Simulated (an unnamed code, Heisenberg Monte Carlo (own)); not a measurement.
## From J_ij to an ordering temperature, by hand: Mn2SnS4

The couplings of Mn2SnS4 come from one DFT run. What ordering temperature do they give in mean field, and can the program's values be reproduced by hand?

Calculated with the unnamed code; LDA with U = 5.2 eV on Mn d; plane-wave spin-polarised DFT, collinear, default PAW files, exchange couplings from one run's states.

In doubt: warnings of the run leave room for a lower electronic state (unnamed code), so energies may not be the lowest and differences between runs may mislead; couplings from runs with rigid moments are approximate, which bears on exchange couplings and what follows from them.

## 1. Set-up

It takes space group Cmmm (No. 65, orthorhombic). Conventional cell: a = 7.353 Å, b = 10.414 Å, c = 3.680 Å, α = 90.00°, β = 90.00°, γ = 90.00°. Mn has 6 S at 2.60 Å nearest. Nearest to Sn lie 6 S at 2.58 to 2.60 Å. Nearest to S lie 1 Sn at 2.58 Å and 4 Mn at 2.60 Å. Nearest to S lie 2 Sn at 2.60 Å and 2 Mn at 2.60 Å. Farther neighbours and most contacts between anions are not listed.

## 2. Given

Input file input.yaml:

```yaml
crystal:
  lattice:
    - [3.676388, -5.207091, 0.0]
    - [3.676388, 5.207091, 0.0]
    - [0.0, 0.0, 3.679597]
  atoms:
    - { symbol: Mn, position: [0.5, 0.0, 0.5], spin: 4.4 }
    - { symbol: Mn, position: [0.0, 0.5, 0.5], spin: -4.4 }
    - { symbol: Sn, position: [0.0, 0.0, 0.0] }
    - { symbol: S, position: [0.247842, 0.752158, 0.0] }
    - { symbol: S, position: [0.752158, 0.247842, 0.0] }
    - { symbol: S, position: [0.24912, 0.24912, 0.5] }
    - { symbol: S, position: [0.75088, 0.75088, 0.5] }
magnetization:
  spin_polarized: true
kpoints:
  mp_grid: { grid: [6, 6, 8] }
  band_path:
    path:
      - [0.0, 0.0, 0.0]
      - [0.0, 0.0, -0.5]
      - [0.0, 0.5, -0.5]
      - [0.0, 0.5, 0.0]
      - [0.0, 0.0, 0.0]
      - [-0.5, 0.5, 0.0]
      - [-0.5, 0.5, -0.5]
    npoints: 11
hamiltonian:
  xc: lda
  hubbard:
    sites: [{ species: Mn, l: d, u_eff: 5.2, starting_ns: occupation_matrices }]
    projectors: ortho-atomic
scf:
  occupations: { method: fermi_dirac, width: 0.02 }
  lower_state_search: "off"
output:
  write_bands: true
  eigenstates:
    nscf_kmesh: { grid: [6, 6, 10] }
    top_band: c68
    exchange_couplings: { magnetic: [{ species: Mn }] }
checkpoint:
  read: ground.run
```

Started as:

```console
dft run input.yaml --threads 4 --pin off --max-ram 8192MiB --backend cpu --events-out ev --progress --plain --runs-dir out
```

Numbers of over 12 decimals in the logs are rounded to 6 here.

What it wrote:

```text
[...]
k-point 0 ↑: bands = [... 30 lower, 7.0075, 7.0763, 7.1013, 7.1818, 8.3776, 10.4290, 10.8483, 11.0934, ... 9 higher]
  k-point 1 ↑: bands = [... 30 lower, 6.8863, 6.9055, 7.1142, 7.3484, 8.9402, 10.7966, 11.3079, 11.4677, ... 9 higher]
  k-point 2 ↑: bands = [... 30 lower, 6.4755, 6.5796, 6.6723, 7.4343, 9.5577, 11.0265, 11.4569, 11.5826, ... 9 higher]
  k-point 99 ↓: bands = [... 30 lower, 7.0498, 7.0801, 7.1994, 7.2081, 8.1360, 9.8834, 11.0606, 11.1278, ... 9 higher]
Occupation matrices written to <dir>
[key lines of the parts left out:]
SCF converged after 11 iterations
Magnetization: -0.0000 μB (34.0000 up, 34.0000 down)
Free energy (F): -17040.071049 eV
Fermi energy:    7.896666 eV
```

It took 22 min on 4 threads of Arm Neoverse V1, shared host; peak memory 3.3 GiB.

This run about the antiferromagnetic state, at constrained moments, gave the couplings below. The convention is E = −Σ J_ij e_i·e_j over ordered pairs of unit vectors, so every pair counts twice and J > 0 favours parallel moments. The Mn atoms that carry the moments see the same couplings, so one of them stands for all; s is +1 for neighbours whose moment is parallel in this state and −1 for opposed ones.

```csv
distance (Å),neighbours z,s,J (meV)
3.68,2,-1,-0.233
3.68,2,+1,-0.176
5.20,4,-1,-2.21
5.21,2,-1,-2.06
6.37,2,+1,-0.371
6.37,2,+1,-0.046
6.38,4,-1,-0.212
7.35,2,+1,-0.196
7.36,2,+1,-0.211
7.36,4,+1,-0.317
7.36,4,+1,-0.117
8.22,4,+1,-0.0788
8.23,4,-1,-0.0835
```

Shells beyond 8.23 Å are left out: from this cut on the running sum stays, over the next shells, within 2.5 % of the sum out to 11.0 Å, so closeness to the program's value is partly built in; the exercise shows the formula.

## 3. Mean-field temperature

Replace the neighbours of one spin by their thermal mean, ⟨e_j⟩ = s_j m ẑ. Since each pair enters the energy twice, the spin feels E = −h e_z with h = 2 J₀ m and J₀ = Σ z s J. A classical unit vector in this field has m = L(h/k_BT), and the Langevin function starts as L(x) ≈ x/3. A solution with m ≠ 0 first appears where 2 J₀/(3 k_BT) = 1.

| distance (Å) | z × s × J | term (meV) | running J₀ (meV) | 2 J₀/3k_B (K) |
| --- | --- | --- | --- | --- |
| 3.68 | 2 × (-1) × (-0.233) | 0.466 | 0.466 | 3.61 |
| 3.68 | 2 × (+1) × (-0.176) | -0.352 | 0.114 | 0.882 |
| 5.20 | 4 × (-1) × (-2.21) | 8.84 | 8.95 | 69.3 |
| 5.21 | 2 × (-1) × (-2.06) | 4.12 | 13.1 | 101 |
| 6.37 | 2 × (+1) × (-0.371) | -0.742 | 12.3 | 95.4 |
| 6.37 | 2 × (+1) × (-0.046) | -0.092 | 12.2 | 94.7 |
| 6.38 | 4 × (-1) × (-0.212) | 0.848 | 13.1 | 101 |
| 7.35 | 2 × (+1) × (-0.196) | -0.392 | 12.7 | 98.2 |
| 7.36 | 2 × (+1) × (-0.211) | -0.422 | 12.3 | 95.0 |
| 7.36 | 4 × (+1) × (-0.317) | -1.27 | 11.0 | 85.1 |
| 7.36 | 4 × (+1) × (-0.117) | -0.468 | 10.5 | 81.5 |
| 8.22 | 4 × (+1) × (-0.0788) | -0.315 | 10.2 | 79.1 |
| 8.23 | 4 × (-1) × (-0.0835) | 0.334 | 10.6 | 81.7 |

With k_B = 0.08617 meV/K: T = 2 × 10.56 / (3 × 0.08617) = 81.7 K. The program, summing all shells, gives 83.7 K.

## 4. Energies of other orders

The energy of a collinear order is −Σ z s J a spin, with the signs s of that order. Summed by program over every pair out to 11.0 Å, against the free energies of self-consistent runs at a smearing of 0.02 eV (meV a magnetic atom, above «antiferro +−»; q in fractions of the reciprocal vectors of the smallest cell):

| typed order | from the couplings | self-consistent | largest moment (μB) |
| --- | --- | --- | --- |
| antiferro q=(1/2,1/2,0) +−+− | 5.01 | 5.76 | 4.44 |
| antiferro q=(0,0,1/2) +−+− | 5.27 | 6.24 | 4.44 |
| antiferro q=(1/2,1/2,0) +−−+ | 14.2 | 17.3 | 4.46 |
| antiferro q=(1/2,1/2,1/2) +−+− | 23.1 | 30.4 | 4.47 |
| ferro ++ | 29.5 | 36.0 | 4.48 |

## 5. What came out

| Item | Value |
| --- | --- |
| J₀ from the table | 10.6 meV |
| mean-field temperature by hand | 81.7 K |
| mean-field temperature of the program | 83.7 K |

In words: The table gives J₀ = 10.6 meV and a mean-field temperature of 81.7 K, 2.4 % from the program's value. Summed by distance, the neighbours at 5.20 Å support the order most, with 8.84 meV. The negative terms, 8 of 13, work against the order and lower J₀ by 4.05 meV together. The couplings miss the energies of the other orders by up to 24 %; leaving out the last 1 Å of pairs moves the sums by up to 0.0784 meV. Fluctuations lower the estimate: 52.7 K by Tyablikov, 52.7 K by Monte Carlo (own code), smoothed heat-capacity peak and 57.6 K by its susceptibility peak, against 83.7 K in mean field.

To bear in mind: In sibling runs with other settings (the kind of rotation; 1 of 1 at rigid moments) this order has 101 K in mean field. This exercise is set only for crystals whose listed pairs give the program's mean-field value within 4 %, so that agreement is no test of the method. Temperatures are for classical spins of fixed length. The cell is a computed entry of a database, at its computed volume; whether it is the phase that this substance takes at low temperature was not checked, so the results belong to this structure alone. The program's own search for lower states was off in the run that this rests on.

[Logs and program files are shortened in this print: banners, set-up blocks, solver, clock and traceback lines can be left out without a mark of their own.]

[Logs are printed without paths, hosts, clocks, repeated set-up lines and the standing remarks that a program may print on its own settings, such as how far it seeks lower states.]

[Hosts, paths, dates, database ids (printed as entryN), source tags and the programs' standing remarks are cut or masked in the printed files.]

[Where a cell is said to come from a database of computed structures, the database is the Materials Project.]
